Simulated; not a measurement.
## AlN (P6_3mc): Mo_Al, q = +1

One charge state (+1) of a substitutional impurity in AlN (P6_3mc), run in a cell of 72 host atoms with 1 Al taken out and 1 Mo put in.

Method: plane-wave PAW DFT, r2SCAN; relaxation and single points of a defect supercell at fixed charge in a uniform background.

### 1. Starting point

The cell holds 72 atoms: 35 Al, 36 N and 1 Mo. Cell: a = 9.320 Å, b = 9.320 Å, c = 9.956 Å, α = 90.0°, β = 90.0°, γ = 120.0°. It derives from AlN (space group P6_3mc). Nearest the centre at fractional (0.444, 0.556, 0.500): Mo34 at 0.00 Å, N11 at 1.89 Å, N43 at 1.89 Å, N35 at 1.89 Å, N40 at 1.90 Å, Al9 at 3.07 Å, Al13 at 3.07 Å, Al41 at 3.07 Å. The cell carries charge +1.

Coordinates:

```xyz
72
Lattice="9.3196 0.0000 0.0000 -4.6598 8.0710 0.0000 0.0000 0.0000 9.9565" Properties=species:S:1:pos:R:3 pbc="T T T"
Al    1.5533    0.8968    2.4852
Al    0.0000    1.7936    4.9743
N     1.5533    0.8968    4.3848
N     0.0000    1.7936    1.8957
Al    1.5533    0.8968    7.4634
Al    0.0000    1.7936    9.9525
N     1.5533    0.8968    9.3631
N     0.0000    1.7936    6.8739
Al    0.0000    3.5871    2.4852
Al   -1.5533    4.4839    4.9743
N     0.0000    3.5871    4.3848
N    -1.5533    4.4839    1.8957
Al    0.0000    3.5871    7.4634
Al   -1.5533    4.4839    9.9525
N     0.0000    3.5871    9.3631
N    -1.5533    4.4839    6.8739
Al   -1.5533    6.2774    2.4852
Al   -3.1065    7.1742    4.9743
N    -1.5533    6.2774    4.3848
N    -3.1065    7.1742    1.8957
Al   -1.5533    6.2774    7.4634
Al   -3.1065    7.1742    9.9525
N    -1.5533    6.2774    9.3631
N    -3.1065    7.1742    6.8739
Al    4.6598    0.8968    2.4852
Al    3.1065    1.7936    4.9743
N     4.6598    0.8968    4.3848
N     3.1065    1.7936    1.8957
Al    4.6598    0.8968    7.4634
Al    3.1065    1.7936    9.9525
N     4.6598    0.8968    9.3631
N     3.1065    1.7936    6.8739
Al    3.1065    3.5871    2.4852
Mo    1.5533    4.4839    4.9743
N     3.1065    3.5871    4.3848
N     1.5533    4.4839    1.8957
Al    3.1065    3.5871    7.4634
Al    1.5533    4.4839    9.9525
N     3.1065    3.5871    9.3631
N     1.5533    4.4839    6.8739
Al    1.5533    6.2774    2.4852
Al    0.0000    7.1742    4.9743
N     1.5533    6.2774    4.3848
N     0.0000    7.1742    1.8957
Al    1.5533    6.2774    7.4634
Al    0.0000    7.1742    9.9525
N     1.5533    6.2774    9.3631
N     0.0000    7.1742    6.8739
Al    7.7663    0.8968    2.4852
Al    6.2130    1.7936    4.9743
N     7.7663    0.8968    4.3848
N     6.2130    1.7936    1.8957
Al    7.7663    0.8968    7.4634
Al    6.2130    1.7936    9.9525
N     7.7663    0.8968    9.3631
N     6.2130    1.7936    6.8739
Al    6.2130    3.5871    2.4852
Al    4.6598    4.4839    4.9743
N     6.2130    3.5871    4.3848
N     4.6598    4.4839    1.8957
Al    6.2130    3.5871    7.4634
Al    4.6598    4.4839    9.9525
N     6.2130    3.5871    9.3631
N     4.6598    4.4839    6.8739
Al    4.6598    6.2774    2.4852
Al    3.1065    7.1742    4.9743
N     4.6598    6.2774    4.3848
N     3.1065    7.1742    1.8957
Al    4.6598    6.2774    7.4634
Al    3.1065    7.1742    9.9525
N     4.6598    6.2774    9.3631
N     3.1065    7.1742    6.8739
```

Known beforehand: the electronic dielectric constant, (4.49, 4.49, 4.72), and the static one, (8.15, 8.15, 9.65), computed on the host (DFPT, PBEsol, on the r2SCAN cell), and a cell off the functional's own equilibrium shifts the ionic part.

The cell's shortest repeat is 9.3 Å.

The total moment is held at 2 μB.

### 2. Relaxation, r2SCAN

Random displacements of about 0.05 Å break the site symmetry at the start, so that the relaxation can reach a distorted minimum if there is one. Forces are taken at one point at (¼, ¼, ¼). The cell holds 1 electron fewer than the neutral one, with a uniform background that keeps it neutral on the whole. The moment is locked at 2 μB to get this spin state; other moments, where tried, are runs of their own.

File qp1_M2.relax/input.yaml:

```yaml
crystal:
  lattice:
    - [9.31956554, 9.0e-08, 0.0]
    - [-4.65978284, 8.07098046, 0.0]
    - [0.0, 0.0, 9.95647772]
  atoms:
    - { symbol: Al, position: [0.22222222, 0.11111111, 0.24960167] }
    - { symbol: Al, position: [0.11111111, 0.22222222, 0.49960167] }
    - { symbol: "N", position: [0.22222222, 0.11111111, 0.44039833] }
    - { symbol: "N", position: [0.11111111, 0.22222222, 0.19039833] }
    - { symbol: Al, position: [0.22222222, 0.11111111, 0.74960167] }
    - { symbol: Al, position: [0.11111111, 0.22222222, 0.99960167] }
    - { symbol: "N", position: [0.22222222, 0.11111111, 0.94039833] }
    - { symbol: "N", position: [0.11111111, 0.22222222, 0.69039833] }
    - { symbol: Al, position: [0.22222222, 0.44444444, 0.24960167] }
    - { symbol: Al, position: [0.11111111, 0.55555556, 0.49960167] }
    - { symbol: "N", position: [0.22222222, 0.44444444, 0.44039833] }
    - { symbol: "N", position: [0.11111111, 0.55555556, 0.19039833] }
    - { symbol: Al, position: [0.22222222, 0.44444444, 0.74960167] }
    - { symbol: Al, position: [0.11111111, 0.55555556, 0.99960167] }
    - { symbol: "N", position: [0.22222222, 0.44444444, 0.94039833] }
    - { symbol: "N", position: [0.11111111, 0.55555556, 0.69039833] }
    - { symbol: Al, position: [0.22222222, 0.77777778, 0.24960167] }
    - { symbol: Al, position: [0.11111111, 0.88888889, 0.49960167] }
    - { symbol: "N", position: [0.22222222, 0.77777778, 0.44039833] }
    - { symbol: "N", position: [0.11111111, 0.88888889, 0.19039833] }
    - { symbol: Al, position: [0.22222222, 0.77777778, 0.74960167] }
    - { symbol: Al, position: [0.11111111, 0.88888889, 0.99960167] }
    - { symbol: "N", position: [0.22222222, 0.77777778, 0.94039833] }
    - { symbol: "N", position: [0.11111111, 0.88888889, 0.69039833] }
    - { symbol: Al, position: [0.55555556, 0.11111111, 0.24960167] }
    - { symbol: Al, position: [0.44444444, 0.22222222, 0.49960167] }
    - { symbol: "N", position: [0.55555556, 0.11111111, 0.44039833] }
    - { symbol: "N", position: [0.44444444, 0.22222222, 0.19039833] }
    - { symbol: Al, position: [0.55555556, 0.11111111, 0.74960167] }
    - { symbol: Al, position: [0.44444444, 0.22222222, 0.99960167] }
    - { symbol: "N", position: [0.55555556, 0.11111111, 0.94039833] }
    - { symbol: "N", position: [0.44444444, 0.22222222, 0.69039833] }
    - { symbol: Al, position: [0.55555556, 0.44444444, 0.24960167] }
    - { symbol: Mo, position: [0.44444444, 0.55555556, 0.49960167], spin: 2.0 }
    - { symbol: "N", position: [0.55555556, 0.44444444, 0.44039833] }
    - { symbol: "N", position: [0.44444444, 0.55555556, 0.19039833] }
    - { symbol: Al, position: [0.55555556, 0.44444444, 0.74960167] }
    - { symbol: Al, position: [0.44444444, 0.55555556, 0.99960167] }
    - { symbol: "N", position: [0.55555556, 0.44444444, 0.94039833] }
    - { symbol: "N", position: [0.44444444, 0.55555556, 0.69039833] }
    - { symbol: Al, position: [0.55555556, 0.77777778, 0.24960167] }
    - { symbol: Al, position: [0.44444444, 0.88888889, 0.49960167] }
    - { symbol: "N", position: [0.55555556, 0.77777778, 0.44039833] }
    - { symbol: "N", position: [0.44444444, 0.88888889, 0.19039833] }
    - { symbol: Al, position: [0.55555556, 0.77777778, 0.74960167] }
    - { symbol: Al, position: [0.44444444, 0.88888889, 0.99960167] }
    - { symbol: "N", position: [0.55555556, 0.77777778, 0.94039833] }
    - { symbol: "N", position: [0.44444444, 0.88888889, 0.69039833] }
    - { symbol: Al, position: [0.88888889, 0.11111111, 0.24960167] }
    - { symbol: Al, position: [0.77777778, 0.22222222, 0.49960167] }
    - { symbol: "N", position: [0.88888889, 0.11111111, 0.44039833] }
    - { symbol: "N", position: [0.77777778, 0.22222222, 0.19039833] }
    - { symbol: Al, position: [0.88888889, 0.11111111, 0.74960167] }
    - { symbol: Al, position: [0.77777778, 0.22222222, 0.99960167] }
    - { symbol: "N", position: [0.88888889, 0.11111111, 0.94039833] }
    - { symbol: "N", position: [0.77777778, 0.22222222, 0.69039833] }
    - { symbol: Al, position: [0.88888889, 0.44444444, 0.24960167] }
    - { symbol: Al, position: [0.77777778, 0.55555556, 0.49960167] }
    - { symbol: "N", position: [0.88888889, 0.44444444, 0.44039833] }
    - { symbol: "N", position: [0.77777778, 0.55555556, 0.19039833] }
    - { symbol: Al, position: [0.88888889, 0.44444444, 0.74960167] }
    - { symbol: Al, position: [0.77777778, 0.55555556, 0.99960167] }
    - { symbol: "N", position: [0.88888889, 0.44444444, 0.94039833] }
    - { symbol: "N", position: [0.77777778, 0.55555556, 0.69039833] }
    - { symbol: Al, position: [0.88888889, 0.77777778, 0.24960167] }
    - { symbol: Al, position: [0.77777778, 0.88888889, 0.49960167] }
    - { symbol: "N", position: [0.88888889, 0.77777778, 0.44039833] }
    - { symbol: "N", position: [0.77777778, 0.88888889, 0.19039833] }
    - { symbol: Al, position: [0.88888889, 0.77777778, 0.74960167] }
    - { symbol: Al, position: [0.77777778, 0.88888889, 0.99960167] }
    - { symbol: "N", position: [0.88888889, 0.77777778, 0.94039833] }
    - { symbol: "N", position: [0.77777778, 0.88888889, 0.69039833] }
  host:
    repeats: [3, 3, 2]
    atoms:
      - { symbol: Al, position: [0.66666667, 0.33333333, 0.49920333] }
      - { symbol: Al, position: [0.33333333, 0.66666667, 0.99920333] }
      - { symbol: "N", position: [0.66666667, 0.33333333, 0.88079667] }
      - { symbol: "N", position: [0.33333333, 0.66666667, 0.38079667] }
total_charge: 1
basis:
  ecutwfc: 500
  xc_grid: 2
hamiltonian:
  xc: r2scan
  pseudopotentials: { kind: paw, paw: { folder: soft_1 } }
kpoints:
  mp_grid: { grid: [1, 1, 1], shift: [0.25, 0.25, 0.25] }
magnetization:
  spin_polarized: true
  initial_magnetization: 2
  spin_locking: { lock_magnetization: hard }
scf:
  occupations: { method: fixed }
  max_iter: 60
output:
  forces: true
  charged_corrections:
    epsilon: [4.49, 4.49, 4.72]
    static_epsilon: [8.15, 8.15, 9.65]
    defect_position: [0.444444, 0.555556, 0.499602]
relax:
  f_tol: 0.02
  max_steps: 80
  random_displacement: { amplitude: 0.05, seed: 2644 }
checkpoint:
  write: "../qp1_M2.relax.run"
  compress: false
  write_wavefunctions: true
  write_every: 100000
```

Launch:

```console
> dft run input.yaml --threads 4 --pin off --max-ram 15073MiB --backend cpu --events-out ev --progress --plain --runs-dir out
```

Numbers of over 12 decimals in the logs are rounded to 6 here.

Output:

```text
[... repeated set-up lines and file paths are left out, and long positions are rounded to six places ...]
Warning: This run holds its total moment fixed (magnetization.spin_locking.lock_magnetization: hard) and mixes its density by anderson or broyden (scf.mixing.algorithm, typed or taken by auto). [...]
Engine: dft, aarch64-unknown-linux-gnu
Pseudopotentials: kind: paw
Pseudopotential: Al, paw, valence charge 3, recommended cutoff 500 eV (meta_gga), soft_1/Al.paw
Pseudopotential: N, paw, valence charge 5, recommended cutoff 500 eV (meta_gga), soft_1/N.paw
Pseudopotential: Mo, paw, valence charge 14, recommended cutoff 500 eV (meta_gga), soft_1/Mo.paw
Functional definition: r2SCAN
  parameter k0 = 0.174
  parameter k1 = 0.065
  parameter a1 = 4.9479
  exchange = r2scan_x(k0 = k0, k1 = k1, a1 = a1)
  correlation = r2scan_c
Crystal: 72 atoms, lattice volume = 748.907 Å³
Basis set: ecut = 500 eV, 18913 PW (Γ), exchange–correlation on 144×144×150 points (8 copies of the dense FFT grid, shifted against one another)
Bands: 222, of which v1, the nominal top of the filled ones, is band 149 counted from 1 (148 counted from 0)
Symmetry: 1 space group operations
k-points: 1
Non-local potential: Al, projectors of the file, l = 0: 2, l = 1: 2, l = 2: 1
Non-local potential: N, projectors of the file, l = 0: 2, l = 1: 2, l = 2: 1
Non-local potential: Mo, projectors of the file, l = 0: 3, l = 1: 2, l = 2: 2, l = 3: 1
PAW form: soft (Blöchl's): semilocal exchange-correlation on the pseudo side does not see the compensation charge
PAW frozen core: Al, regenerated for the run's functional (the file was generated under x = pbe(κ = 0.804, μ = 0.219515), c = pbe(β = 0.066725))
PAW frozen core: N, regenerated for the run's functional (the file was generated under x = pbe(κ = 0.804, μ = 0.219515), c = pbe(β = 0.066725))
PAW frozen core: Mo, regenerated for the run's functional (the file was generated under x = pbe(κ = 0.804, μ = 0.219515), c = pbe(β = 0.066725))
PAW one-centre angular grid: Al, 302 points (default); XC on 160 Gauss nodes
PAW one-centre angular grid: N, 302 points (default); XC on 160 Gauss nodes
PAW one-centre angular grid: Mo, 590 points (default); XC on 160 Gauss nodes
Initial density: superposition of atomic densities (chi_scale 0.1, normalization cell, long waves kept (reshape's long-wave potential 0.02 eV rms))
Starting moments: Σ|m| = 2 μB on 1 of 72 sites
Initial wavefunctions: pseudopotential atomic-orbital guess
Functional: x = r2scan, c = r2scan; τ floored in thin density (d = 2e-4 eV/Å³)
SCF iter   1: F=—  HF=-37896.471980 eV  |F-HF|=—  |Δ(HF+E_count)|=         —  Δρ=7.16e-2 (↑7.16e-2 ↓7.02e-2)  dr2=1.85e2  dr2_τ=5.17e0  dr2_m=5.20e-1  M=2.000 μB ∫|m|=2.096 μB  β_m=1.20  ethr=3.10e-3  ⟨swp⟩=4.5  Hψ=1448  notcnv=0  defer=132
preconditioner: auto → Resta (q_TF=auto, 2.340 Å⁻¹)  ε∞=3.3  [insulator: Δε(μ)=0.710 eV  Ē_g=15.082 eV  n_scr=162 (ndim 8)  ℏωp=23.1 eV  f_vac=0.000  ε∞_Penn≈3.3]
spin=Collinear: Resta preconditioning applied to the charge; magnetization (m = ρ↑ − ρ↓) channel mixes plain (no charge-response kernel on spin).
SCF iter   2: F=—  HF=-37859.557672 eV  |F-HF|=—  |Δ(HF+E_count)|=    3.69e1  Δρ=3.57e-2 (↑3.57e-2 ↓3.57e-2)  dr2=4.76e1  dr2_τ=4.57e-1  dr2_m=1.41e-2  M=2.000 μB ∫|m|=2.146 μB  β_m=1.20  ethr=3.10e-3  ⟨swp⟩=3.0  Hψ=773  notcnv=0  defer=140  κ⁻¹=1.0e0(r=1)
SCF iter   3: F=—  HF=-37854.762100 eV  |F-HF|=—  |Δ(HF+E_count)|=    4.80e0  Δρ=1.82e-2 (↑1.80e-2 ↓1.82e-2)  dr2=6.40e0  dr2_τ=6.43e-2  dr2_m=7.08e-3  M=2.000 μB ∫|m|=2.178 μB  β_m=1.20  ethr=3.10e-3  ⟨swp⟩=2.5  Hψ=684  notcnv=0  defer=141  κ⁻¹=6.0e-2(r=2)
SCF iter   4: F=—  HF=-37855.365117 eV  |F-HF|=—  |Δ(HF+E_count)|=   6.03e-1  Δρ=1.20e-2 (↑1.20e-2 ↓1.20e-2)  dr2=2.27e0  dr2_τ=3.27e-2  dr2_m=4.78e-4  M=2.000 μB ∫|m|=2.157 μB  β_m=1.20  ethr=2.15e-3  ⟨swp⟩=2.0  Hψ=464  notcnv=0  defer=142  κ⁻¹=8.3e-3(r=3)
SCF iter   5: F=—  HF=-37855.560273 eV  |F-HF|=—  |Δ(HF+E_count)|=   1.95e-1  Δρ=2.97e-3 (↑2.97e-3 ↓2.95e-3)  dr2=1.67e-1  dr2_τ=3.08e-3  dr2_m=2.19e-4  M=2.000 μB ∫|m|=2.140 μB  β_m=1.20  ethr=7.63e-4  ⟨swp⟩=2.0  Hψ=315  notcnv=0  defer=140  κ⁻¹=7.6e-4(r=4)
SCF iter   6: F=—  HF=-37855.574458 eV  |F-HF|=—  |Δ(HF+E_count)|=   1.42e-2  Δρ=9.13e-4 (↑8.24e-4 ↓9.13e-4)  dr2=1.29e-2  dr2_τ=2.53e-4  dr2_m=3.26e-4  M=2.000 μB ∫|m|=2.142 μB  β_m=1.20  ethr=5.60e-5  ⟨swp⟩=2.5  Hψ=568  notcnv=0  defer=142  κ⁻¹=2.1e-4(r=5)
SCF iter   7: F=—  HF=-37855.577782 eV  |F-HF|=—  |Δ(HF+E_count)|=   3.32e-3  Δρ=5.97e-4 (↑5.97e-4 ↓5.92e-4)  dr2=5.06e-3  dr2_τ=1.08e-4  dr2_m=6.26e-6  M=2.000 μB ∫|m|=2.142 μB  β_m=1.20  ethr=4.34e-6  ⟨swp⟩=2.0  Hψ=536  notcnv=0  defer=142  κ⁻¹=2.1e-5(r=6)
SCF iter   8: F=—  HF=-37855.577929 eV  |F-HF|=—  |Δ(HF+E_count)|=   1.47e-4  Δρ=2.57e-4 (↑2.53e-4 ↓2.57e-4)  dr2=1.04e-3  dr2_τ=1.95e-5  dr2_m=4.33e-6  M=2.000 μB ∫|m|=2.141 μB  β_m=1.20  ethr=1.70e-6  ⟨swp⟩=2.5  Hψ=616  notcnv=0  defer=142  κ⁻¹=4.6e-6(r=7)
SCF iter   9: F=—  HF=-37855.578247 eV  |F-HF|=—  |Δ(HF+E_count)|=   3.19e-4  Δρ=7.52e-5 (↑6.82e-5 ↓7.52e-5)  dr2=1.39e-4  dr2_τ=1.45e-6  dr2_m=6.59e-7  M=2.000 μB ∫|m|=2.141 μB  β_m=1.20  ethr=3.48e-7  ⟨swp⟩=2.0  Hψ=565  notcnv=0  defer=142  κ⁻¹=8.9e-7(r=8)
[...]
relax step   7: F+E_penalty+E_count = -37858.48461486 eV  Δ(F+E_penalty+E_count) = -7.859e-4 eV  max|allowed force component| = 6.975e-3 eV/Å  Δτ_max = 0.0031 Å  (7 SCF iters, accepted)
NSCF: frozen V_eff on 1 k-points
the band table was solved once a step of the walk had ended and its energy, with any forces and stress, was formed, with the checks that follow a solve (2411 applications of the Hamiltonian). They found nothing against the state; [...]
iter 1 solved again at ethr=1.55e-11 eV; its pass at ethr=3.10e-3 eV (dr2=4.62e-8 eV) is discarded
SCF iter   1: F=—  HF=-37858.484615 eV  |F-HF|=—  |Δ(HF+E_count)|=         —  Δρ=2.05e-6 (↑1.98e-6 ↓2.05e-6)  dr2=4.61e-8  dr2_τ=1.15e-9  dr2_m=4.84e-10  M=2.000 μB ∫|m|=2.161 μB  β_m=1.20  ethr=1.55e-11  ⟨swp⟩=1.0  Hψ=1238  notcnv=0
SCF iter   2: F=-37858.484615 eV  HF=-37858.484615 eV  |F-HF|=4.25e-8  |Δ(HF+E_count)|=   3.54e-8  Δρ=1.48e-6 (↑1.47e-6 ↓1.48e-6)  dr2=2.48e-8  dr2_τ=5.33e-10  dr2_m=2.92e-11  M=2.000 μB ∫|m|=2.161 μB  ethr=1.55e-11  ⟨swp⟩=2.5  Hψ=899  notcnv=0
SCF 8 converged in 2 iterations: F = -37858.484615 eV  dr2 = 2.48e-8
NSCF: frozen V_eff on 1 k-points
the band table was solved once a step of the walk had ended and its energy, with any forces and stress, was formed, with the checks that follow a solve (1567 applications of the Hamiltonian). They found nothing against the state; [...]
SCF converged after 2 iterations
Stability not checked: this state was not tested for a lower state beside it, because the mixer in use, unlike msr1, does not test its closes by its own steps (another_mixer; see scf.mixing.algorithm and scf.lower_state_search)
Magnetization: 2.0000 μB (150.0000 up, 148.0000 down)
Absolute magnetization: 2.1657 μB (∫|ρ↑−ρ↓|, with the PAW one-centre terms)
Spin contamination: 0.0095 ħ² per cell (⟨S²⟩ above its minimum at these occupations)
Per-site moments (μB) at R_I (Å): [(4.727728330255081e-6, 0.776768), (0.0023169, 0.768200), (-0.000487434, 0.776495), [... 69 left out ...]
Free energy (F): -37858.484615 eV
Harris-Foulkes:  -37858.484615 eV  (|F-HF|=4.25e-8)
Internal energy: -37858.484615 eV  (E = F + TS)
E sigma→0 (E₀):  -37858.484615 eV
Fermi energy:    9.040326 (↑ 9.040326, ↓ 6.939022) eV
--- Per-component energies (eV) ---
  E_band       = 226.899970
  E_kinetic    = 6066.739944
  E_local      = -9358.798125  (includes V_loc(G=0)·N_el)
  E_nonlocal   = 1710.652359
  E_hartree    = 3528.228663
  E_xc         = -3593.321511
  E_vxc        = -4444.412722  (∫ρ·V_xc dr)
  E_paw        = -24532.803995  (= ΣΔE_a)
  E_vpaw       = -1044.109146  (= ΣTr[D̂ρ^β])
  E_aug_tail   = 0.000473  (compensation charges beyond the density's cutoff)
  E_vtau       = 240.370553  (kinetic-family band-sum trace: ∫τ·v_τ [+ j·A + Jᵃ·Aᵃ] dr)
  E_ewald      = -11675.793106
  E_core_change = -3.389317  (= ΣΔE_core)
  E_smearing   = -0.000000  (= −TS)
  E_closure    = 0.000000  (closes the sum)
  E_deformation_potential = 17.509447  (in the stress; not in F)
  Σ components = -37858.484615   (vs F -37858.484615, Δ=0.00e0)
--- Forces (eV/Å), atoms counted from 1 ---
  atom   1  Al     0.00099687     0.00088210     0.00173946
  atom   2  Al    -0.00053246     0.00263162     0.00138961
  [... 6 atoms left out ...]
  atom   9  Al    -0.00107111     0.00071735     0.00074384
  [... 1 atom left out ...]
  atom  11  N     -0.00180319    -0.00228589    -0.00016839
  [... 1 atom left out ...]
  atom  13  Al     0.00039891    -0.00069985     0.00070578
  [... 20 atoms left out ...]
  atom  34  Mo     0.00010428     0.00142014    -0.00029706
  atom  35  N      0.00110427    -0.00189078     0.00023194
  [... 1 atom left out ...]
  atom  37  Al    -0.00151117     0.00060077     0.00033580
  [... 2 atoms left out ...]
  atom  40  N      0.00014087     0.00122688    -0.00685054
  atom  41  Al     0.00045833     0.00538390     0.00355049
  [... 1 atom left out ...]
  atom  43  N     -0.00001954     0.00559220     0.00105989
  [... 1 atom left out ...]
  atom  45  Al     0.00119259    -0.00057543     0.00042212
  [... 27 atoms left out ...]
  max |Σ_I F_I| component: 9.96e-3 eV/Å
--- Charged-cell corrections in eV (Makov–Payne, q = +1.000 e, ε = [8.150, 8.150, 9.650]) ---
  F (periodic)     = -37858.484615  (uncorrected; the corrections below are reported, never added to it)
  E_corr1          = +0.262777  (monopole, q²α_M/2ε̄L, of the cell on which ε is isotropic)
  F Makov-Payne    = -37858.221837  (F + E_corr1; no measured alignment; for a localised charge, not one spread in a band: unchecked)
  no potential alignment in this run, which stands beside a crystal: run the host's input off dft write-host-input, and read the two finished runs by dft place-levels (neither reads a slab, a wire or a sheet, whose cell leaves a vacuum)
--- Band table (eV) ---
  k-point 0 ↑: bands = ["-54.8632", "-28.4565", "-28.4538", "-28.3873", [... 214 left out ...] "18.0349", "18.0936", "18.1237", "18.2151"]
  k-point 0 ↓: bands = ["-53.5723", "-27.1368", "-27.1165", "-26.6709", [... 214 left out ...] "18.0500", "18.1134", "18.1445", "18.2475"]
--- Relaxed structure (7 steps of the walk, 6 accepted, 0 SCFs on fresh bases) ---
  F+E_penalty+E_count = -37858.48461486 eV   max|allowed force component| = 6.975e-3 eV/Å
  atoms:
    - { symbol: Al, position: [0.222839, 0.111005, 0.249668] }
    - { symbol: Al, position: [0.107198, 0.217083, 0.501783] }
    [... 6 atoms left out ...]
    - { symbol: Al, position: [0.217631, 0.442039, 0.244992] }
    [... 1 atom left out ...]
    - { symbol: N, position: [0.209057, 0.438126, 0.437431] }
    [... 1 atom left out ...]
    - { symbol: Al, position: [0.221021, 0.443635, 0.752185] }
    [... 20 atoms left out ...]
    - { symbol: Mo, position: [0.445771, 0.555131, 0.486474] }
    - { symbol: N, position: [0.563567, 0.437296, 0.437218] }
    [... 1 atom left out ...]
    - { symbol: Al, position: [0.557380, 0.443552, 0.752303] }
    [... 2 atoms left out ...]
    - { symbol: N, position: [0.445464, 0.555509, 0.692953] }
    - { symbol: Al, position: [0.558862, 0.783267, 0.244992] }
    [... 1 atom left out ...]
    - { symbol: N, position: [0.562823, 0.791862, 0.437474] }
    [... 1 atom left out ...]
    - { symbol: Al, position: [0.557310, 0.779927, 0.752178] }
    [... 27 atoms left out ...]
```

It took 3.5 min on 4 threads of Arm Neoverse V1, shared host; peak memory 2.7 GiB.

[end of part 1 of 2]

[Logs are printed without paths, hosts, clocks, repeated set-up lines and the standing remarks that a program may print on its own settings, such as how far it seeks lower states.]

[Hosts, paths, dates, database ids (printed as entryN), source tags and the programs' standing remarks are cut or masked in the printed files.]

[A defect's name tells the site on which it was built; relaxed atoms can leave that site.]

[For some hosts the program warned that the k-mesh of the response run may be too coarse for force constants and the static dielectric constant; such warnings are not shown here.]
